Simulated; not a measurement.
## A convergence test on Sr2GaSbO6 (I4/m): k mesh of the hybrid

Wanted: the cheapest k mesh of the hybrid that holds the HSE06 gap of Sr2GaSbO6 (I4/m).

Program: the unnamed code. Level of theory: DFT, HSE06, plane waves, PAW; PAW set soft_1. Results are calculated unless marked as measured.

## Step 1: Starting point

It takes space group I4/m (No. 87, tetragonal). Conventional cell: a = 5.595 Å, b = 5.595 Å, c = 8.106 Å, α = 90.00°, β = 90.00°, γ = 90.00°. Nearest to Sr lie 12 O at 2.61 to 3.07 Å. Nearest to Ga lie 6 O at 2.00 to 2.04 Å. Sb has 6 O at 2.01 Å nearest. Nearest to O lie 1 Ga at 2.00 Å and 1 Sb at 2.01 Å and 4 Sr at 2.61 to 3.07 Å. O has 1 Sb at 2.01 Å and 1 Ga at 2.04 Å and 4 Sr at 2.80 Å nearest. Farther neighbours and most contacts between anions are not listed.

The cell and positions are those that the Materials Project relaxed with its own functionals (PBE, PBE+U or r2SCAN), kept fixed. Spin-orbit coupling is left out unless a step names it.

## Step 2: k mesh of the hybrid: 2×2×2

Input file input.yaml:

```yaml
crystal:
  lattice:
    - [-2.797294, 2.797294, 4.052986]
    - [2.797294, -2.797294, 4.052986]
    - [2.797294, 2.797294, -4.052986]
  atoms:
    - { symbol: Sr, position: [0.75, 0.25, 0.5] }
    - { symbol: Sr, position: [0.25, 0.75, 0.5] }
    - { symbol: Ga, position: [0.0, 0.0, 0.0] }
    - { symbol: Sb, position: [0.5, 0.5, 0.0] }
    - { symbol: O, position: [0.791948, 0.708613, 0.500561] }
    - { symbol: O, position: [0.291387, 0.791948, 0.083335] }
    - { symbol: O, position: [0.708613, 0.208052, 0.916665] }
    - { symbol: O, position: [0.208052, 0.291387, 0.499439] }
    - { symbol: O, position: [0.747908, 0.747908, 0.0] }
    - { symbol: O, position: [0.252092, 0.252092, 0.0] }
kpoints:
  mp_grid: { grid: [2, 2, 2] }
  band_path:
    path:
      - [0.0, 0.0, 0.0]
      - [0.0, 0.0, 0.5]
      - [0.25, 0.25, 0.25]
      - [0.0, 0.5, 0.0]
      - [0.5, 0.5, -0.5]
      - [0.36908746, 0.63091254, -0.36908746]
      - [-0.36908746, 0.36908746, 0.36908746]
      - [-0.23817492, 0.23817492, 0.5]
      - [0.0, 0.0, 0.1666666667]
    npoints: 1
hamiltonian:
  xc: hse06
  pseudopotentials: { kind: paw, paw: { folder: soft_1 } }
scf:
  occupations: { method: fixed }
  n_extra_bands: 7
output:
  eigenvalues: true
```

Launch:

```sh
> dft run input.yaml --threads 24 --pin off --max-ram 82944MiB --backend cuda --events-out ev --progress --plain --runs-dir out --devices 1 --max-vram 78GiB
```

Numbers of over 12 decimals in the logs are rounded to 6 here.

Output:

```text
scf.n_extra_bands = 7 over 42 filled bands (N_el = 84.0): the run solves 49 bands
exact exchange: scf.exx.singularity resolves to wigner_seitz, which cuts the screened interaction at the faces of the exchange supercell's Wigner-Seitz cell, so that each pair interacts once, at the shortest of its separations (the periodic images that this leaves out come, for a point-like exchange hole, to about 0.004 eV on a filled level). The cut falls within the interaction's reach, and what an exchange supercel [...]
GPUs: using 1 of 1 available (devices: 1).
Engine: dft, aarch64-unknown-linux-gnu
Pseudopotentials: kind: paw
Pseudopotential: Sr, paw, valence charge 10, recommended cutoff 420 eV (normal), soft_1/Sr.paw
Pseudopotential: Ga, paw, valence charge 13, recommended cutoff 420 eV (normal), soft_1/Ga.paw
Pseudopotential: Sb, paw, valence charge 15, recommended cutoff 420 eV (normal), soft_1/Sb.paw
Pseudopotential: O, paw, valence charge 6, recommended cutoff 420 eV (normal), soft_1/O.paw
Functional definition: HSE06
  parameter a = 0.25
  parameter omega = 0.11/bohr
  exchange = pbe_x - a*pbe_x_sr(omega) + a*exact_x_sr(omega)
  correlation = pbe_c
davidson cushion auto → on  (no smearing: the cushion is to keep the highest requested band from converging to the state above it; pin scf.eigensolver.cushion to override)
[...]
Crystal: 10 atoms, lattice volume = 126.856 Å³
Basis set: ecut = 420 eV, 2469 PW (Γ)
Bands: 49, of which v1, the nominal top of the filled ones, is band 42 counted from 1 (41 counted from 0)
Symmetry: 8 space group operations
Space group: I4/m (ITA 87), of the structure as read, at distance tolerance 5.0e-5 Å
k-points: 4 of 8
Non-local potential: Sr, projectors of the file, l = 0: 3, l = 1: 2, l = 2: 2
Non-local potential: Ga, projectors of the file, l = 0: 2, l = 1: 2, l = 2: 3, l = 3: 1
Non-local potential: Sb, projectors of the file, l = 0: 2, l = 1: 2, l = 2: 2, l = 3: 1
Non-local potential: O, projectors of the file, l = 0: 2, l = 1: 2, l = 2: 1
PAW form: soft (Blöchl's): semilocal exchange-correlation on the pseudo side does not see the compensation charge
PAW frozen core: Sr, regenerated for the run's functional, and the local potential with it (the file was generated under x = pbe(κ = 0.804, μ = 0.219515), c = pbe(β = 0.066725))
PAW frozen core: Ga, regenerated for the run's functional, and the local potential with it (the file was generated under x = pbe(κ = 0.804, μ = 0.219515), c = pbe(β = 0.066725))
PAW frozen core: Sb, regenerated for the run's functional, and the local potential with it (the file was generated under x = pbe(κ = 0.804, μ = 0.219515), c = pbe(β = 0.066725))
PAW frozen core: O, regenerated for the run's functional, and the local potential with it (the file was generated under x = pbe(κ = 0.804, μ = 0.219515), c = pbe(β = 0.066725))
PAW one-centre angular grid: Sr, 110 points (default); XC on 64 Gauss nodes
PAW one-centre angular grid: Ga, 590 points (default); XC on 64 Gauss nodes
PAW one-centre angular grid: Sb, 590 points (default); XC on 64 Gauss nodes
[...]
Initial density: superposition of atomic densities (chi_scale 0.1, normalization cell, long waves kept (reshape's long-wave potential 0.00 eV rms))
Initial wavefunctions: pseudopotential atomic-orbital guess
[...]
Functional: x = pbe(κ = 0.804, μ = 0.219515), c = pbe(β = 0.066725), warm-up for x = pbe(κ = 0.804, μ = 0.219515) + 0.25 (exact − pbe) at short range (hse, ω = 0.207870 Å⁻¹), c = pbe(β = 0.066725); HSE06 as pw.x's `hse` composes it (authors' and Libxc's form: `xc: wpbeh`)
SCF iter   1: F=—  HF=-20769.280711 eV  |F-HF|=—  |Δ(HF+E_count)|=         —  Δρ=7.27e-2  dr2=6.19e0  ethr=1.00e-1  ⟨swp⟩=7.2  Hψ=632  notcnv=0
preconditioner: auto → none  [insulator: Δε(μ)=2.062 eV  Ē_g=17.357 eV  n_scr=26 (ndim 8)  ℏωp=29.5 eV  f_vac=0.000]
[...]
SCF 1 stopped early in 7 iterations: F = -20767.466926 eV  dr2 = 3.27e-5
  greatest PAW one-centre occupation: 0.998 electrons in one spin orbital (limit 2), on the Sb atom at site 3 (counted from 0), in its partial waves of l = 2
[...]
Exchange kernel: α = 0.2500, screened, ω = 0.2079 Å⁻¹, Wigner–Seitz truncation, v(0) = 921.5197 eV·Å³, q-mesh 2×2×2, nearest image of the exchange supercell L = 11.19 Å, pair-density grid 24×24×24, without the augmentation charges, whose exchange is taken in its separable form by FFT convolution over the k-point mesh (sized by the pseudopotential files, 32×32×32 at the most), smooth part of the exact exchange by density-matrix convolution in up to 1016.8 MiB of GPU memory as planned if the GPU has room (build and FFT work areas not counted)
Frozen-core exchange: fock
SCF iter   1: F=—  HF=-20776.398772 eV  |F-HF|=—  |Δ(HF+E_count)|=         —  Δρ=1.13e-2  dr2=1.03e-1  ethr=3.89e-7  ⟨swp⟩=8.5  Hψ=1200  notcnv=0
preconditioner: auto → none  [insulator: Δε(μ)=2.842 eV  Ē_g=17.737 eV  n_scr=26 (ndim 8)  ℏωp=27.6 eV  f_vac=0.001]
SCF iter   2: F=—  HF=-20776.360256 eV  |F-HF|=—  |Δ(HF+E_count)|=   3.85e-2  Δρ=4.04e-3  dr2=1.21e-2  ethr=3.89e-7  ⟨swp⟩=6.5  Hψ=920  notcnv=0
[...]
SCF iter   6: F=-20776.401554 eV  HF=-20776.401557 eV  |F-HF|=2.21e-6  |Δ(HF+E_count)|=   7.26e-5  Δρ=5.89e-5  dr2=1.07e-5  ethr=2.70e-7  ⟨swp⟩=4.0  Hψ=531  notcnv=0
SCF 2 stopped early in 6 iterations: F = -20776.401554 eV  dr2 = 1.07e-5
hybrid outer 1: dexx = +4.613e-2 eV, tail = 1.64e-4 eV
[...]
Exchange kernel: α = 0.2500, screened, ω = 0.2079 Å⁻¹, Wigner–Seitz truncation, v(0) = 921.5197 eV·Å³, q-mesh 2×2×2, nearest image of the exchange supercell L = 11.19 Å, pair-density grid 24×24×24, without the augmentation charges, whose exchange is taken in its separable form by FFT convolution over the k-point mesh (sized by the pseudopotential files, 32×32×32 at the most), smooth part of the exact exchange by density-matrix convolution in up to 1016.8 MiB of GPU memory as planned if the GPU has room (build and FFT work areas not counted)
Frozen-core exchange: fock
SCF iter   1: F=—  HF=-20776.400712 eV  |F-HF|=—  |Δ(HF+E_count)|=         —  Δρ=8.52e-5  dr2=8.70e-6  ethr=9.77e-7  ⟨swp⟩=3.0  Hψ=464  notcnv=0
[...]
SCF iter   2: F=—  HF=-20776.400713 eV  |F-HF|=—  |Δ(HF+E_count)|=   1.19e-6  Δρ=4.29e-5  dr2=1.90e-6  ethr=8.42e-9  ⟨swp⟩=4.2  Hψ=684  notcnv=0
SCF iter   3: F=—  HF=-20776.400716 eV  |F-HF|=—  |Δ(HF+E_count)|=   2.42e-6  Δρ=2.83e-5  dr2=4.71e-7  ethr=1.84e-9  ⟨swp⟩=4.8  Hψ=563  notcnv=0
SCF iter   4: F=-20776.400716 eV  HF=-20776.400716 eV  |F-HF|=4.66e-9  |Δ(HF+E_count)|=   7.18e-8  Δρ=1.30e-5  dr2=6.79e-8  ethr=5.13e-10  ⟨swp⟩=3.2  Hψ=484  notcnv=0
SCF 3 converged in 4 iterations: F = -20776.400716 eV  dr2 = 6.79e-8
hybrid outer 2: dexx = +2.638e-6 eV, tail = 2.38e-7 eV, Δε = 2.40e-3 eV (about 1.15e-4 eV left of the loop's levels)
[...]
NSCF: frozen V_eff on 9 k-points
hybrid SCF converged: 2 outer / 10 inner (+7 warm-up), last move |dexx| = 2.64e-6 eV, tail = 2.38e-7 eV
Stability not checked: this state was not tested for a lower state beside it, because the functional holds exact exchange (a hybrid, or Hartree-Fock), whose exchange loop this test does not read (fock_operator; see scf.lower_state_search)
Free energy (F): -20776.400715 eV
Frozen-core exchange: fock
Harris-Foulkes:  -20776.400715 eV  (|F-HF|=4.66e-9)
Internal energy: -20776.400715 eV  (E = F + TS)
E sigma→0 (E₀):  -20776.400715 eV
Fermi energy:    8.131409 eV
--- Per-component energies (eV) ---
  E_band       = -391.710281
  E_kinetic    = 1763.566461
  E_local      = -5859.080106  (includes V_loc(G=0)·N_el)
  E_nonlocal   = 1080.149991
  E_hartree    = 2476.427317
  E_xc         = -755.385884
  E_vxc        = -803.509716  (∫ρ·V_xc dr)
  E_exx        = -253.944170  (= α·E_x^exact, valence–valence)
  E_paw        = -12856.759972  (= ΣΔE_a)
  E_vpaw       = -1017.807426  (= ΣTr[D̂ρ^β])
  E_aug_tail   = 0.004432  (compensation charges beyond the density's cutoff)
  E_ewald      = -6370.612356
  E_core_change = -0.766428  (= ΣΔE_core)
  E_smearing   = -0.000000  (= −TS)
  E_closure    = -0.000000  (closes the sum)
  Σ components = -20776.400715   (vs F -20776.400715, Δ=0.00e0)
--- Band table (eV) ---
  k-point 0: bands = [... 38 lower, 7.5706, 7.5706, 8.1266, 8.1266, 10.9701, 15.4130, 15.6837, 15.8181, ... 3 higher]
  k-point 1: bands = [... 38 lower, 7.0394, 7.0645, 7.4476, 8.1186, 14.4481, 17.2456, 17.4791, 17.6321, ... 3 higher]
  k-point 2: bands = [... 38 lower, 7.5639, 7.6037, 7.6520, 7.7751, 13.8726, 14.9346, 17.1445, 17.2420, ... 3 higher]
  k-point 3: bands = [... 38 lower, 7.3166, 7.3166, 7.3351, 8.1314, 14.6448, 16.8782, 17.0120, 17.5712, ... 3 higher]
```

The job ended after 4 s (1 × NVIDIA GB200 (shared by 2 runs) with 24 threads of Arm Neoverse V2, shared host; peak memory 1.2 GiB).

The column dr2 measures how far the density is from self-consistency, as an energy; F and HF (Harris–Foulkes) agree once it is small.

This step gave:

```
gap                     : 2.839 eV
valence top at          : M
conduction bottom at    : Γ
least direct gap        : 2.843 eV
exact-exchange fraction : 0.25
```

The gap is indirect, with the least direct gap 0.005 eV higher.

## Step 3: k mesh of the hybrid: 4×4×4

Edit input.yaml of step 2 so:

```diff
@@ -17,3 +17,3 @@
 kpoints:
-  mp_grid: { grid: [2, 2, 2] }
+  mp_grid: { grid: [4, 4, 4] }
   band_path:
```

Output:

```text
[...]
GPUs: using 1 of 1 available (devices: 1).
[...]
Crystal: 10 atoms, lattice volume = 126.856 Å³
Basis set: ecut = 420 eV, 2469 PW (Γ)
Bands: 49, of which v1, the nominal top of the filled ones, is band 42 counted from 1 (41 counted from 0)
Symmetry: 8 space group operations
[...]
k-points: 14 of 64
[...]
Fermi energy:    8.105108 eV
[...]
--- Band table (eV; the first three rows and the last of 14) ---
  k-point 0: bands = [... 38 lower, 7.5567, 7.5567, 8.1036, 8.1036, 10.9309, 15.4102, 15.6660, 15.8061, ... 3 higher]
  k-point 1: bands = [... 38 lower, 7.4137, 7.4684, 7.5406, 8.1051, 12.5054, 16.2636, 16.5376, 16.5595, ... 3 higher]
  k-point 2: bands = [... 38 lower, 7.0215, 7.0364, 7.4295, 8.0926, 14.4372, 17.2376, 17.4709, 17.6184, ... 3 higher]
  k-point 13: bands = [... 38 lower, 7.2977, 7.2977, 7.3252, 8.1051, 14.6252, 16.8768, 17.0040, 17.5597, ... 3 higher]
[key lines of the parts left out:]
Free energy (F): -20776.590242 eV
```

It took 7.7 s on 1 × NVIDIA GB200 (shared by 2 runs) with 24 threads; peak memory 1.5 GiB; 66 s of CPU time.

This step gave:

| Quantity | Value |
| --- | --- |
| gap | 2.824 eV |
| valence top at | k = (0.000, 0.000, 0.167) |
| conduction bottom at | Γ |
| least direct gap | 2.827 eV |

The gap is 2.824 eV, −0.015 eV from the run before at this level.

## Step 4: k mesh of the hybrid: 6×6×6

Edit input.yaml of step 3 so:

```diff
@@ -17,3 +17,3 @@
 kpoints:
-  mp_grid: { grid: [4, 4, 4] }
+  mp_grid: { grid: [6, 6, 6] }
   band_path:
```

Output:

```text
[...]
GPUs: using 1 of 1 available (devices: 1).
[...]
concurrent solve slots: 18 of 24 are kept, ahead of what memory takes: no pass of the eigensolver takes more rounds on 18
[...]
Crystal: 10 atoms, lattice volume = 126.856 Å³
Basis set: ecut = 420 eV, 2469 PW (Γ)
Bands: 49, of which v1, the nominal top of the filled ones, is band 42 counted from 1 (41 counted from 0)
Symmetry: 8 space group operations
[...]
Fermi energy:    8.106623 eV
[...]
--- Band table (eV; the first three rows and the last of 36) ---
  k-point 0: bands = [... 38 lower, 7.5568, 7.5568, 8.1035, 8.1035, 10.9304, 15.4102, 15.6659, 15.8061, ... 3 higher]
  k-point 1: bands = [... 38 lower, 7.4758, 7.6002, 7.7885, 8.1066, 11.7163, 15.8341, 16.1038, 16.1077, ... 3 higher]
  k-point 2: bands = [... 38 lower, 7.1983, 7.3000, 7.4565, 8.1000, 13.3762, 16.7213, 17.0206, 17.0634, ... 3 higher]
  k-point 35: bands = [... 38 lower, 7.2976, 7.2976, 7.3252, 8.1049, 14.6251, 16.8767, 17.0039, 17.5596, ... 3 higher]
[key lines of the parts left out:]
Free energy (F): -20776.591027 eV
```

Elapsed: 17 s, on 1 × NVIDIA GB200 (shared by 2 runs) with 24 threads; peak memory 2.2 GiB; 3.5 min of CPU time.

This step gave:

```
gap                  : 2.824 eV
valence top at       : k = (0.000, 0.000, 0.167)
conduction bottom at : Γ
least direct gap     : 2.827 eV
```

The gap is 2.824 eV, as in the run before at this level.

## Step 5: The series

Differences are against the last row; a negative gap means that bands overlap, and a run with a band path holds that path's time. Times are wall times on 1 × NVIDIA GB200 (shared by 2 runs) with 24 threads of Arm Neoverse V2, shared host, good to a factor of about two.

```
k mesh of the hybrid  gap (eV)  direct gap (eV)  gap error (eV)  energy error (meV/atom)  irreducible k   time
               2×2×2     2.839            2.843          +0.015                    +19.0              4    4 s
               4×4×4     2.824            2.827         +0.0004                     +0.1             14  7.7 s
               6×6×6     2.824            2.827          +0.000                     +0.0             36   17 s
```

## Step 6: Results

| Property | Result |
| --- | --- |
| 2×2×2 | 2.839 eV |
| 4×4×4 | 2.824 eV |
| 6×6×6 | 2.824 eV |

In words: The gap holds to 0.02 eV from 2×2×2 on, the cheapest setting tried. At 2×2×2 the gap is off by +0.015 eV and the energy by +19 meV/atom. The gap is read over the mesh and added points near the edges, so meshes differ mainly through the density and, for a hybrid, the exchange operator.

[Paths, hosts, dates, memory and timing lines, banners, echoed tables and standing remarks are left out of the program output.]

[Logs are printed without paths, hosts, clocks, repeated set-up lines and the standing remarks that a program may print on its own settings, such as how far it seeks lower states.]

[Runs of the session that timed out or met a known fault of the program may be left out.]

[Cells called generated may have been cut or substituted from an entry of the Crystallography Open Database or the Materials Project.]

[Hosts, paths, dates, database ids (printed as entryN), source tags and the programs' standing remarks are cut or masked in the printed files.]
